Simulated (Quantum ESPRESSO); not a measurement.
# Ti K ELNES/XANES of CaTiO3 (perovskite at 1598 K, I4/mcm) from DFT, part 3 of 4

What does one-electron theory with a core hole give for the Ti K edge of CaTiO3 (perovskite at 1598 K, I4/mcm)?

Quantum ESPRESSO 7.5; X-ray absorption near-edge structure, plane-wave PAW PBEsol, one-electron final states by a Lanczos continued fraction.

So far. Step 2 (The field without a hole): The mesh shows a gap of 1.83 eV, so the hole is first treated in a charged cell, without the excited electron. Step 3 (Spectrum without a core hole, Ti atom 1): Main maxima below 30 eV (height): 4.2 eV (0.44), 13.9 eV (4.29), 22.7 eV (4.66) and 25.7 eV (2.79). A K edge sees empty p states. The first eV above the zero hold little dipole weight, as the lowest empty bands are of d character; the main edge, of 4p character, rises through 0.6 near 12 eV above the zero.

### 8. Spectrum with FCH, Ti atom 1

The Lanczos recursion gives the spectrum without computing empty bands; each polarisation needs a run of its own on the full k mesh. xe0 is set between filled and empty states, and states below it are cut. The file of filecore holds the core orbital, taken from the hole-free data set.

The input, xspectra.in:

```
&input_xspectra
   calculation='xanes_dipole', edge='K'
   prefix='x', outdir='tmp', xiabs=1, xe0=7.4158
   xonly_plot=.false., x_save_file='xanes.sav'
   xniter=3000, xcheck_conv=20, xerror=0.005
   xcoordcrys=.false., xepsilon(1)=1, xepsilon(2)=0, xepsilon(3)=0
/
&plot
   xnepoint=413, xemin=-10, xemax=45, terminator=.true., cut_occ_states=.true.
   xgamma=0.4
/
&pseudos
   filecore='../Ti.wfc'
/
&cut_occ
   cut_desmooth=0.1, cut_stepl=0.05, cut_stepu=0.05, cut_ierror=1e-5
/
5 5 5 0 0 0
```

xspectra_1.in, as its differences from xspectra.in of step 8:

```diff
@@ -5,3 +5,3 @@
    xniter=3000, xcheck_conv=20, xerror=0.005
-   xcoordcrys=.false., xepsilon(1)=1, xepsilon(2)=0, xepsilon(3)=0
+   xcoordcrys=.false., xepsilon(1)=0, xepsilon(2)=0, xepsilon(3)=1
 /
```

The run is started by

```bash
$ OMP_NUM_THREADS=1 mpirun --oversubscribe --bind-to none -np 4 xspectra.x -nk 4 -in xspectra.in > xspectra.out
```

The program printed:

```text
     [... banner and references ...]
Reading input_file

     calculation: xanes_dipole

     xepsilon  [cartesian coordinates]:   1.000000   0.000000   0.000000

     xonly_plot: FALSE
        => complete calculation: Lanczos + spectrum plot

     filecore (core-wavefunction file): ../Ti.wfc

     main plot parameters:
        cut_occ_states: TRUE
        gamma_mode:  constant
        -> using xgamma [eV]:  0.40
        xemin [eV]: -10.00
        xemax [eV]:  45.00
        xnepoint:  413
        xe0 [eV]:   7.415800 (energy zero read in input file)

     WARNING: variable ef_r is obsolete

                      Reading SCF save directory: x.save

     tmp/x.save/

     Exchange-correlation= PBESOL
                           (   1   4  10   8   0   0   0)

     G-vector sticks info

                           Getting the Fermi energy

     From SCF save directory:
        ehomo [eV]:    7.1270 (highest occupied level)
        elumo [eV]:    7.7046 (lowest occupied level)
        ef    [eV]:    7.1270

     -> ef (in eV) will be written in x_save_file

                           Energy zero of the spectrum

     -> ef will NOT be used as energy zero of the spectrum
       (because xe0 read in input file)

     G-vector sticks info

     bravais-lattice index     =            0
     lattice parameter (alat)  =      10.3905  a.u.
     unit-cell volume          =     793.9171 (a.u.)^3
     number of atoms/cell      =           10
     number of atomic types    =            4
     number of electrons       =        64.00
     number of Kohn-Sham states=           36
     kinetic-energy cutoff     =      47.0000  Ry
     charge density cutoff     =     360.0000  Ry
     Exchange-correlation= PBESOL
                           (   1   4  10   8   0   0   0)

     celldm(1)=  10.390470  celldm(2)=   0.000000  celldm(3)=   0.000000
     celldm(4)=   0.000000  celldm(5)=   0.000000  celldm(6)=   0.000000

     crystal axes: (cart. coord. in units of alat)
               a(1) = (  -1.000000   0.000000   0.000000 )
               a(2) = (   0.000000   1.000000   0.000000 )
               a(3) = (   0.500000  -0.500000  -0.707733 )

     reciprocal axes: (cart. coord. in units 2 pi/alat)
               b(1) = ( -1.000000  0.000000 -0.706481 )
               b(2) = (  0.000000  1.000000 -0.706481 )
               b(3) = (  0.000000  0.000000 -1.412962 )

     PseudoPot. #1 for Ti:     Pseudo is Projector augmented-wave + core cor, Zval =  5.0

     PseudoPot. #2 for Ti:     Pseudo is Projector augmented-wave + core cor, Zval =  4.0

     PseudoPot. #3 for Ca:     Pseudo is Projector augmented-wave + core cor, Zval = 10.0

     ../pp/O.pbesol-n-kjpaw.UPF
     Pseudo is Projector augmented-wave + core cor, Zval =  6.0
     Shape of augmentation charge: PSQ
     Using radial grid of 1095 points,  4 beta functions with:
                l(1) =   0
                l(2) =   0
                l(3) =   1
                l(4) =   1
     Q(r) pseudized with 0 coefficients

     atomic species   valence    mass     pseudopotential
     Ti0               5.00     1.00000     Ti( 1.00)
     Ti                4.00     1.00000     Ti( 1.00)
     Ca               10.00     1.00000     Ca( 1.00)
     O                 6.00     1.00000     O ( 1.00)

      8 Sym. Ops., with inversion, found

   Cartesian axes

     site n.     atom                  positions (alat units)
         1        Ti0    tau(   1) = (  -0.5000000   0.5000000   0.0000000  )
         2        Ti     tau(   2) = (   0.0000000   0.0000000   0.0000000  )
         3        Ca     tau(   3) = (   0.0000000   0.5000000  -0.3538666  )
         4        Ca     tau(   4) = (  -0.5000000   0.0000000  -0.3538666  )
         5        O      tau(   5) = (  -0.2716000   0.7716000   0.0000000  )
         6        O      tau(   6) = (  -0.2284000   0.2716000   0.0000000  )
         7        O      tau(   7) = (  -0.7284000   0.2284000   0.0000000  )
         8        O      tau(   8) = (  -0.7716000   0.7284000   0.0000000  )
         9        O      tau(   9) = (   0.0000000   0.0000000  -0.3538666  )
        10        O      tau(  10) = (  -0.5000000   0.5000000  -0.3538666  )

     number of k points=   125

     Number of k-points >= 100: set verbosity='high' to print them.

     Dense  grid:    91465 G-vectors     FFT dimensions: (  64,  64,  64)

     Smooth grid:    34621 G-vectors     FFT dimensions: (  45,  45,  45)

     The potential is recalculated from file :
     tmp/x.save/charge-density

     Starting wfcs are   58 atomic wfcs
     Checking if some PAW data can be deallocated...

               Reading core wavefunction file for the absorbing atom

     ../Ti.wfc successfully read

                              Attributing the PAW radii
                     for the absorbing atom [units: Bohr radius]

        PAW proj 1: r_paw(l= 0)= 4.12  (1.5*r_cut)
        PAW proj 2: r_paw(l= 0)= 4.12  (1.5*r_cut)
        PAW proj 3: r_paw(l= 1)= 4.12  (1.5*r_cut)
        PAW proj 4: r_paw(l= 1)= 4.12  (1.5*r_cut)
        PAW proj 5: r_paw(l= 2)= 3.45  (1.5*r_cut)
        PAW proj 6: r_paw(l= 2)= 3.45  (1.5*r_cut)

        NB: The calculation will not necessary use all these r_paw values.
            - For a edge in the electric-dipole approximation,
              only the r_paw(l=1) values are used.
            - For a K edge in the electric-quadrupole approximation,
              only the r_paw(l=2) values are used.

            - For a L2 or L3 edge in the electric-quadrupole approximation,

              all projectors (s, p and d) are used.

                          Starting XANES calculation
                     in the electric dipole approximation

     Method of calculation based on the Lanczos recursion algorithm
        - STEP 1: Construction of a kpoint-dependent Lanczos basis,
          in which the Hamiltonian is tridiagonal (each 'iter'
          corresponds to the calculation of one more Lanczos vector)
        - STEP 2: Calculation of the cross-section as a continued fraction
          averaged over the k-points.

     ... Begin STEP 1 ...

        Radial transition matrix element(s) used in the calculation of the
        initial vector of the Lanczos basis (|tilde{phi}_abs> normalized)
        | For PAW proj. (l=1) #1: radial matrix element =   0.005607935
        | For PAW proj. (l=1) #2: radial matrix element =   0.009564726

NB: the    32 k-point are not all listed below because npool=  4
        |-------------------------------------------------------------
        ! k-point #     1:  ( 0.0000,  0.0000, -0.0000),  0.0160,   1
        |-------------------------------------------------------------
 okvan= T
        |   Norm of the initial Lanczos vector: 0.68901866E-02
        |   Estimated error at iter     20:   1.00437155
        |   Estimated error at iter     40:   0.62265568
        |   Estimated error at iter     60:   0.35195240
        |   Estimated error at iter     80:   0.45945522
        |   Estimated error at iter    100:   0.04887290
[...]
!   => CONVERGED at iter    140 with error=  0.00152438
        |-------------------------------------------------------------
        ! k-point #     2:  ( 0.0000,  0.0000, -0.2826),  0.0160,   1
        |-------------------------------------------------------------
 okvan= T
        |   Norm of the initial Lanczos vector: 0.68902006E-02
[...]
!   => CONVERGED at iter    260 with error=  0.00300487
        |-------------------------------------------------------------
     [... 29 further k-points ...]
        ! k-point #    32:  (-0.2000,  0.2000, -0.5652),  0.0160,   1
        |-------------------------------------------------------------
 okvan= T
        |   Norm of the initial Lanczos vector: 0.68901938E-02
[...]
|   Estimated error at iter    440:   0.01335289
        |   Estimated error at iter    460:   0.01346745
        |   Estimated error at iter    480:   0.00918788
        !   => CONVERGED at iter    500 with error=  0.00473338

     Results of STEP 1 successfully written in x_save_file
     x_save_file name:
     ->  xanes.sav
     x_save_file version:  2

     ... End STEP 1 ...

     ... Begin STEP 2 ...

     The spectrum is calculated using the following parameters:
        xe0 [eV]:    7.4158
        the occupied states are elimintate from the spectrum
        xemin [eV]: -10.00
        xemax [eV]:  45.00
        xnepoint:  413
        constant broadening parameter [eV]:    0.400
        Core level energy [eV]:  -4966.
         (from electron binding energy of neutral atoms in X-ray data booklet)

     Cross-section successfully written in xanes.dat

     ... End STEP 2 ...

                                END JOB XSpectra
```

Wall time 2.8 min (4 MPI ranks of Arm Neoverse V1, shared host); peak memory 0.15 GiB; 11 min of CPU time.

The Ti K spectrum, Ti atom 1, full core hole (charged cell) (energy from the lowest empty level; intensity scaled to a mean of 1 over the first 20 eV; the points at xe0, where the cut of filled states can leave a spike, are interpolated; polarised curves are means over the symmetry-equivalent atoms):

```
E (eV)  isotropic  ε ⊥ c  ε ∥ c
  -2.0       0.02   0.02   0.02
  -1.5       0.02   0.02   0.02
  -1.0       0.02   0.02   0.02
  -0.5       0.02   0.03   0.02
   0.0       0.03   0.03   0.03
   0.5       0.03   0.04   0.03
   1.0       0.04   0.04   0.04
   1.5       0.04   0.05   0.04
   2.0       0.06   0.07   0.06
   2.5       0.13   0.13   0.12
   3.0       0.14   0.15   0.14
   3.5       0.11   0.11   0.11
   4.0       0.09   0.09   0.09
   4.5       0.11   0.11   0.11
   5.0       0.19   0.20   0.19
   5.5       0.47   0.47   0.47
   6.0       0.63   0.62   0.66
   6.5       0.41   0.40   0.43
   7.0       0.21   0.21   0.21
   7.5       0.13   0.13   0.13
   8.0       0.11   0.11   0.11
   8.5       0.12   0.12   0.12
   9.0       0.13   0.13   0.13
   9.5       0.15   0.15   0.14
  10.0       0.18   0.18   0.17
  10.5       0.24   0.25   0.24
  11.0       0.34   0.35   0.33
  11.5       0.40   0.41   0.37
  12.0       0.45   0.46   0.42
  12.5       0.45   0.46   0.42
  13.0       0.50   0.51   0.48
  13.5       0.63   0.64   0.63
  14.0       0.98   0.99   0.96
  14.5       1.86   1.88   1.83
  15.0       3.97   3.91   4.09
  15.5       5.02   5.06   4.94
  16.0       4.81   4.87   4.67
  16.5       3.69   3.70   3.67
  17.0       2.70   2.70   2.69
  17.5       2.21   2.19   2.25
  18.0       2.05   2.03   2.11
  18.5       1.81   1.89   1.65
  19.0       1.80   1.86   1.67
  19.5       1.80   1.80   1.80
  20.0       1.29   1.31   1.26
  20.5       1.19   1.25   1.07
  21.0       1.51   1.66   1.23
  21.5       2.15   2.36   1.73
  22.0       2.83   3.00   2.47
  22.5       3.43   3.69   2.91
  23.0       4.13   3.93   4.55
  23.5       4.53   3.81   5.97
  24.0       4.56   3.86   5.96
  24.5       4.23   4.01   4.66
  25.0       3.66   3.89   3.21
  25.5       2.99   3.32   2.31
  26.0       2.27   2.51   1.79
  26.5       2.14   2.18   2.07
  27.0       2.35   2.39   2.27
  27.5       2.01   1.97   2.07
  28.0       1.85   1.86   1.83
  28.5       1.77   1.67   1.98
  29.0       1.73   1.76   1.68
  29.5       2.17   2.19   2.14
  30.0       2.34   2.36   2.29
  30.5       2.53   2.62   2.35
  31.0       3.11   3.21   2.92
  31.5       3.39   3.52   3.12
  32.0       3.22   3.22   3.22
```

Main maxima below 30 eV (height): 5.9 eV (0.66), 15.5 eV (5.02), 23.8 eV (4.66) and 27.0 eV (2.35). A K edge sees empty p states. The first eV above the zero hold little dipole weight, as the lowest empty bands are of d character; the main edge, of 4p character, rises through 0.6 near 13 eV above the zero.

The hole costs E(hole) − E(ground) = 4971.27 eV, and the lowest empty level of the hole cell lies at 7.70 eV, which puts the zero at 4978.97 eV. One term is added: -22.82 eV, since the hole is spin-paired here and a spin-polarised one costs that much less in the free atom (computed apart). The photon energy is then 4956.15 eV. The tabulated edge of the element is 4966 eV. The functional and the charged cell's background leave an error in such absolute values: in the free atom PBEsol prices this hole 6.2 eV below PBE (computed apart), and PBE is itself good to a few eV.

### 9. Another broadening

The final state's lifetime shortens with energy, so measured features broaden above the edge; the saved Lanczos coefficients are redrawn with a width that grows.

The input, xspectra_plot.in:

```
&input_xspectra
   calculation='xanes_dipole', edge='K'
   prefix='x', outdir='tmp', xiabs=1, xe0=7.4158
   xonly_plot=.true., x_save_file='xanes.sav'
   xniter=3000, xcheck_conv=20, xerror=0.005
   xcoordcrys=.false., xepsilon(1)=1, xepsilon(2)=0, xepsilon(3)=0
/
&plot
   xnepoint=413, xemin=-10, xemax=45, terminator=.true., cut_occ_states=.true.
   gamma_mode='variable', gamma_energy(1)=4, gamma_energy(2)=25, gamma_value(1)=0.47, gamma_value(2)=4
/
&pseudos
   filecore='../Ti.wfc'
/
&cut_occ
   cut_desmooth=0.1, cut_stepl=0.05, cut_stepu=0.05, cut_ierror=1e-5
/
5 5 5 0 0 0
```

The run is started by

```bash
$ OMP_NUM_THREADS=1 xspectra.x -in xspectra_plot.in > xspectra_plot.out
```

The program printed:

```text
     [... banner and references ...]
Reading input_file
     -------------------------------------------------------------------------

     calculation: xanes_dipole

     xonly_plot: TRUE
        => only the spectrum plot

     main plot parameters:
        cut_occ_states: TRUE
        gamma_mode:  variable
        -> first, constant up to point ( 4.00, 0.47) [eV]
        -> then, linear up to point (25.00, 4.00) [eV]
        -> finally, constant up to xemax
        xemin [eV]: -10.00
        xemax [eV]:  45.00
        xnepoint:  413
[...]
xemin [eV]: -10.00
        xemax [eV]:  45.00
        xnepoint:  413
        energy-dependent broadening parameter:
         -> first, constant up to point ( 4.00, 0.47) [eV]
         -> then, linear up to point (25.00, 4.00) [eV]
         -> finally, constant up to xemax
        Core level energy [eV]:  -4966.
         (from electron binding energy of neutral atoms in X-ray data booklet)

     Cross-section successfully written in xanes.dat

     -------------------------------------------------------------------------
                                END JOB XSpectra
     -------------------------------------------------------------------------
[key lines of the parts left out:]
Fermi level [eV]:   7.1270
```

Elapsed: 4.1 s, on 1 MPI rank; peak memory 0.05 GiB.

With a Lorentzian half width 0.47 eV up to 4 eV, rising linearly to 4 eV at 25 eV (counted from xe0, 0.3 eV below the zero used here), the maxima are 5.9 eV (0.49), 16.1 eV (2.48) and 23.6 eV (2.63).

### 10. Cell with XCH, Ti atom 1

The holes are 5.5 Å apart. The excited electron is kept in the cell, where it fills the lowest empty states and screens the hole.

Changed against the first core-hole run: core hole to XCH.

The input, scf.in:

```
&control
   calculation='scf', prefix='x', pseudo_dir='../pp', outdir='tmp', tprnfor=.true.
/
&system
   ibrav=0, nat=10, ntyp=4, nbnd=40
   ecutwfc=47, ecutrho=360
   occupations='smearing', smearing='gaussian', degauss=0.003
/
&electrons
   conv_thr=1.0e-07, electron_maxstep=120
   mixing_beta=0.5
/
ATOMIC_SPECIES
Ti0 1.0 Ti.pbesol-nx-kjpaw-1sch.UPF
Ti 1.0 Ti.pbesol-nx-kjpaw.UPF
Ca 1.0 Ca.pbesol-spn-kjpaw.UPF
O 1.0 O.pbesol-n-kjpaw.UPF
CELL_PARAMETERS angstrom
  -5.49840000 0.00000000 0.00000000
  0.00000000 5.49840000 0.00000000
  2.74920000 -2.74920000 -3.89140000
ATOMIC_POSITIONS crystal
Ti0  0.50000000 0.50000000 0.00000000
Ti   0.00000000 0.00000000 0.00000000
Ca   0.25000000 0.75000000 0.50000000
Ca   0.75000000 0.25000000 0.50000000
O    0.27160000 0.77160000 0.00000000
O    0.22840000 0.27160000 0.00000000
O    0.72840000 0.22840000 0.00000000
O    0.77160000 0.72840000 0.00000000
O    0.25000000 0.25000000 0.50000000
O    0.75000000 0.75000000 0.50000000
K_POINTS automatic
5 5 5 0 0 0
```

The run is started by

```bash
$ OMP_NUM_THREADS=1 mpirun --oversubscribe --bind-to none -np 4 pw.x -nk 4 -in scf.in > scf.out
```

The program printed:

```text
     [... banner and references ...]
[banner, memory and clock lines left out]
using ibrav=0 with symmetry is DISCOURAGED, use correct ibrav instead

     G-vector sticks info

     bravais-lattice index     =            0
     lattice parameter (alat)  =      10.3905  a.u.
     unit-cell volume          =     793.9171 (a.u.)^3
     number of atoms/cell      =           10
     number of atomic types    =            4
     number of electrons       =        65.00
     number of Kohn-Sham states=           40
     kinetic-energy cutoff     =      47.0000  Ry
     charge density cutoff     =     360.0000  Ry
     scf convergence threshold =      1.0E-07
     mixing beta               =       0.5000
     number of iterations used =            8  plain     mixing
     Exchange-correlation= SLA  PW   PSX  PSC
                           (   1   4  10   8   0   0   0)

     celldm(1)=  10.390470  celldm(2)=   0.000000  celldm(3)=   0.000000
     celldm(4)=   0.000000  celldm(5)=   0.000000  celldm(6)=   0.000000

     crystal axes: (cart. coord. in units of alat)
               a(1) = (  -1.000000   0.000000   0.000000 )
               a(2) = (   0.000000   1.000000   0.000000 )
               a(3) = (   0.500000  -0.500000  -0.707733 )

     reciprocal axes: (cart. coord. in units 2 pi/alat)
               b(1) = ( -1.000000  0.000000 -0.706481 )
               b(2) = (  0.000000  1.000000 -0.706481 )
               b(3) = (  0.000000  0.000000 -1.412962 )

     PseudoPot. #1 for Ti:     Pseudo is Projector augmented-wave + core cor, Zval =  5.0

     PseudoPot. #2 for Ti:     Pseudo is Projector augmented-wave + core cor, Zval =  4.0

[...]
estimated scf accuracy    <       0.00000052 Ry

     iteration # 22     ecut=    47.00 Ry     beta= 0.50
     Davidson diagonalization with overlap
     ethr =  8.06E-10,  avg # of iterations =  3.4

     End of self-consistent calculation

          k = 0.0000 0.0000-0.0000 (  4285 PWs)   bands (ev):

   -31.6392 -31.6213 -12.7605 -12.7593 -12.7593 -12.6875 -12.6875 -12.6678
   -10.1733  -9.0390  -9.0001  -8.8558  -8.8301  -8.8301   2.5584   3.0173
     3.0173   3.0235   3.0257   3.0445   4.1185   4.1270   4.1270   6.1818
     6.2225   6.2225   6.8945   6.9071   6.9071   7.1604   7.2841   7.2841
     8.5300   8.5430   8.5430  10.6438  10.8035  11.2887  11.2887  11.3943

     [... bands of 20 further k-points ...]

     the Fermi energy is     8.9451 ev

!    total energy              =    -675.12712500 Ry
     total all-electron energy =     -6665.207118 Ry
     estimated scf accuracy    <       0.00000002 Ry
     smearing contrib. (-TS)   =      -0.00051539 Ry
     internal energy E=F+TS    =    -675.12660961 Ry

     The total energy is F=E-TS. E is the sum of the following terms:
     one-electron contribution =     -64.80021527 Ry
     hartree contribution      =      74.46577807 Ry
     xc contribution           =    -110.98183631 Ry
     ewald contribution        =    -291.53548772 Ry
     one-center paw contrib.   =    -282.27484838 Ry

     convergence has been achieved in  22 iterations

     Forces acting on atoms (cartesian axes, Ry/au):

     atom    1 type  1   force =     0.00000000    0.00000000    0.00000000
     atom    2 type  2   force =     0.00000000    0.00000000   -0.00000000
     atom    3 type  3   force =     0.00000000    0.00000000   -0.00000000
[...]
atom    9 type  4   force =     0.00000000    0.00000000   -0.03483566
     atom   10 type  4   force =     0.00000000    0.00000000    0.03483566

     Total force =     0.086324     Total SCF correction =     0.000032

     XML data file, charge density, pseudopotentials, collected wavefunctions
```

Run time: 1.7 min. Hardware: 4 MPI ranks; peak memory 0.21 GiB; 6.8 min of CPU time.

Energy with the hole: -90684.763 eV, cores included.

### 11. Excitation energy, Ti atom 1

With the excited electron kept in the cell the system stays neutral, and the energy difference is an excitation energy by itself. In a small cell that electron takes up a good share of the lowest empty band, or all of one, which shifts the value from the true onset.

The total-energy difference is 4979.66 eV. With the free-atom term of -22.82 eV for this edge, the photon energy is 4956.84 eV.

(Part 3 of 4 ends here.)

[Banner, clock and machine lines of the logs are left out without a mark of their own.]

[Logs are printed without paths, hosts, clocks, repeated set-up lines and the standing remarks that a program may print on its own settings, such as how far it seeks lower states.]

[Hosts, paths, dates, database ids (printed as entryN), source tags and the programs' standing remarks are cut or masked in the printed files.]

[Lists of maxima count a maximum above −3 eV only where it reaches 4 % of the highest in the window and stands out from its surroundings by 2 % of it (1.5 % where it reaches 55 %); shoulders and weaker maxima are passed over, and of the rest the first, up to two pre-edge ones and the few strongest are named.]
